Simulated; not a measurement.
# Monolayer H-MoS2: surface electronic structure, part 5 of 5

Wanted: the bands by layer, the work function or ionisation potential, and valence spectra of monolayer H-MoS2.

What experiments report for this system:
- Band energy, valence band maximum at K above that at Gamma: 0.16 eV (scanning tunnelling spectroscopy; monolayer grown on HOPG; 77 K; Difference of STS thresholds assigned to K and Gamma; monolayer on graphite). “Determination of band alignment in the single-layer MoS2/WSe2 heterojunction”, 2015, pmc:4518320.
- Spin–orbit splitting, valence band splitting at K: 144 meV (ARPES, EDC fit, hv=31 eV; MBE-grown epitaxial monolayer islands on graphene/Ir(111); 20 K; From a fit to the energy distribution curve at K; supported on graphene/Ir(111)). “Narrow photoluminescence peak of epitaxial MoS2 on graphene/Ir(111)”, 2018, arxiv:1809.01886.
- Spin–orbit splitting, valence band splitting at K: 150 meV (ARPES (earlier work); monolayer MoS2; rounded literature value quoted for comparison). Quoted in “Electronic Structure, Surface Doping, and Optical Response in Epitaxial WSe2 Thin Films”, 2016, arxiv:1603.06308.

DFT, PBE, plane-wave PAW, default files, scalar-relativistic (the session's first sound run).

So far. Step 4 (Layer-resolved bands, DOS and potential): The largest force component on a free atom is 0.126 eV/Å. The relaxation held a dispersion term that this run leaves out, so the two needn't agree; the term doesn't enter the levels.

## 9. Another try

In this try the input is made faulty on purpose, to show what that does.

This step: DFT, PBE, plane-wave PAW, default files, scalar-relativistic; changed: basis.ecutwfc = "50 eV", scf.max_iter = 75.

The input, input.yaml:

```yaml
crystal:
  lattice:
    - [3.1690000002, 0.0, 0.0]
    - [-1.5845000001, 2.7444345048, 0.0]
    - [0.0, 0.0, 18.130296]
  atoms:
    - { symbol: S, position: [0.6666666667, 0.3333333333, 0.5861096553] }
    - { symbol: Mo, position: [0.3333333333, 0.6666666667, 0.5] }
    - { symbol: S, position: [0.6666666667, 0.3333333333, 0.4138903447] }
kpoints:
  mp_grid: { grid: [12, 12, 1] }
scf:
  occupations: { method: fermi_dirac, width: 0.02 }
  n_extra_bands: 8
  max_iter: 75
hamiltonian:
  xc: pbe
  pseudopotentials: { kind: paw }
output:
  forces: true
  write_potential: true
  volumetric_format: []
  dos:
    projected: true
    de: 0.05
    e_range: [-30, 12]
    method: { smearing: { sigma: 0.12, scheme: gaussian } }
basis:
  ecutwfc: "50 eV"
```

Started as:

```sh
$ dft run input.yaml --threads 2 --pin off --max-ram 4096MiB --backend cpu --events-out ev --progress --plain --runs-dir out
```

Numbers of over 12 decimals in the logs are rounded to 6 here.

The log of the run:

```text
Warning: basis.ecutwfc = 50 eV is below the records' recommended 420 eV, and the density's cutoff is lower with it unless basis.ecutrho_ratio is high enough to keep the records' density cutoff: compare with a run at a higher cutoff
[...]
Crystal: 3 atoms, lattice volume = 157.681 Å³
Basis set: ecut = 50 eV, 123 PW (Γ), exchange–correlation on 16×16×90 points (8 copies of the dense FFT grid, shifted against one another)
Bands: 21, of which v1, the nominal top of the filled ones, is band 13 counted from 1 (12 counted from 0)
Symmetry: 12 space group operations
[...]
k-points: 19 of 144 (time reversal used)
[...]
SCF iter   1: F=—  HF=-6554.836789 eV  |F-HF|=—  |Δ(HF+E_count)|=         —  Δρ=3.23e-1  dr2=2.39e2  ethr=1.77e-3  ⟨swp⟩=8.3  Hψ=2336  notcnv=0
[...]
SCF iter  11: F=-6411.871496 eV  HF=-6411.871496 eV  |F-HF|=2.83e-9  |Δ(HF+E_count)|=   1.46e-6  Δρ=9.93e-7  dr2=3.70e-9  ethr=3.85e-10  ⟨swp⟩=21.7  Hψ=4205  notcnv=0
SCF 1 converged in 11 iterations: F = -6411.871496 eV  dr2 = 3.70e-9
[...]
WARN: The output density's exchange-correlation potential varies sharply where the density is thin. Do not read a vacuum level from v_tot or v_xc, or from such a field of the output density. On a cell that repeats whose density bears no net charge and no dipole along the vacuum's axis use v_es (v_loc + v_h of the components); under efield.dipole_correction with no amplitude use v_es + v_field, which holds any externa [...]
SCF converged after 11 iterations
Free energy (F): -6411.871496 eV
[...]
Internal energy: -6411.871496 eV  (E = F + TS)
E sigma→0 (E₀):  -6411.871496 eV
Fermi energy:    0.762669 eV
[...]
--- Forces (eV/Å), atoms counted from 1 ---
  atom   1  S      0.00000000     0.00000000    -7.11430114
  atom   2  Mo     0.00000000    -0.00000000    -0.00000000
  atom   3  S     -0.00000000     0.00000000     7.11430114
  max |Σ_I F_I| component: 6.25e-17 eV/Å
--- Band table (eV; the first three rows and the last of 19) ---
  k-point 0: bands = [... 9 lower, -2.9352, -2.9352, -2.6745, -0.3935, 3.8227, 4.3109, 4.3109, 4.3852, ... 4 higher]
  k-point 1: bands = [... 9 lower, -3.4025, -2.7402, -1.7262, -0.1852, 3.8391, 4.3579, 4.5100, 4.9893, ... 4 higher]
  k-point 2: bands = [... 9 lower, -3.9286, -2.3598, -1.1534, -0.4867, 3.3589, 3.9575, 4.3840, 5.6901, ... 4 higher]
  k-point 18: bands = [... 9 lower, -5.0775, -3.1066, -1.6814, -0.7873, 1.5041, 4.8838, 6.8607, 7.8068, ... 4 higher]
```

Wall time 0.55 s (2 threads of Arm Neoverse V2, shared host); peak memory 0.24 GiB; 0.97 s of CPU time.

Residual by cycle:

cycle, log10 residual and a bar from the least value:
```
        1        2.4 ##############################
        2        1.4 ###########################
        3        1.4 ###########################
        4       -0.6 ######################
        5       -1.4 ####################
        6       -3.1 ###############
        7       -5.0 ##########
        8       -4.1 ############
        9       -4.6 ###########
       10       -5.3 #########
       11       -8.4
```

The run finished. A setting was moved off its sound value on purpose, so it serves as a test and not as the result.

The fault put into the input: a cutoff far too low (basis.ecutwfc = "50 eV").

The two runs compared:

| quantity | this run | sound run | difference |
| --- | --- | --- | --- |
| free energy (eV) | -6411.9 | -6762.8 | 351 |
| energy at zero smearing (eV) | -6411.9 | -6762.8 | 351 |
| Fermi energy (eV) | 0.76267 | 0.40780 | 0.355 |
| gap on the k-mesh (eV) | 1.3073 | 1.7200 | -0.413 |
| share of occupied states in no projected shell (of the occupied states in the window) | 0.012 | 0.011 | 0.00100 |
| ionisation potential, upper face (eV) | 8.7663 | 5.947 | 2.82 |
| upper vacuum level less the lowest empty level (Kohn–Sham affinity) (eV) | 7.459 | 4.2271 | 3.23 |
| ionisation potential, lower face (eV) | 8.7663 | 5.947 | 2.82 |

The two runs differ clearly in the upper vacuum level less the lowest empty level (Kohn–Sham affinity): 7.46 eV against 4.23 eV.

## 10. Results

```json
{
 "ionisation potential": "5.95 eV",
 "electron affinity (Kohn–Sham)": "4.23 eV"
}
```

In words: The valence top of monolayer H-MoS2 lies 5.95 eV below the vacuum and the lowest empty level 4.23 eV without spin–orbit coupling (5.87 and 4.23 eV with it). The gap on the path is direct at K; with spin–orbit coupling it is direct at K, 1.64 eV. The scalar-relativistic gap is 0.84 eV wider than in the crystal as given, the usual direction, since the bands that disperse along the stacking narrow in few sheets; relaxation of the sheet may add to it. At 1486.7 eV the valence spectrum has its highest listed peaks within 13 eV at 0.7 eV (Mo 4d), 1.8 eV (Mo 4d), 3.2 eV (Mo 4d), 3.7 eV (mixed, Mo 4d leading) and 12.3 eV (S 3s). The shell named is the one with most of the intensity, cross sections included, not always the one with most states there. In the main run, from 1486.7 eV towards hard X-rays the S 3s share grows by 36 points, as its cross section falls more slowly with photon energy than those of the shells it gains on. With spin-orbit coupling on, the ionisation potential moves from 5.95 to 5.87 eV. With PBEsol, the ionisation potential moves from 5.95 to 5.99 eV. Against experiment, the valence top at K less that at Γ, with spin–orbit coupling, is 0.08 eV here and 0.16 eV measured (“Determination of band alignment in the single-layer MoS2/WSe2 heterojunction”, 2015, pmc:4518320), 0.08 eV lower in the calculation. Against experiment, the spin–orbit splitting of the valence top at K is 0.15 eV here and 0.14 eV measured (“Narrow photoluminescence peak of epitaxial MoS2 on graphene/Ir(111)”, 2018, arxiv:1809.01886), alike to 0.05 eV. The measured sheets lay on substrates, which the free-standing cell leaves out. The in-plane lattice is the parent's, not this functional's own, and band edges are sensitive to such strain. The affinity uses the Kohn–Sham gap, which is too small, so the true affinity is lower and the true ionisation potential usually higher.

[Logs are printed without paths, hosts, clocks, repeated set-up lines and the standing remarks that a program may print on its own settings, such as how far it seeks lower states.]

[Hosts, paths, dates, database ids (printed as entryN), source tags and the programs' standing remarks are cut or masked in the printed files.]

[Maps of the electrostatic potential energy from the program leave out the sawtooth potential of an applied field or a dipole correction, so their vacuum need not be flat; work functions include it.]
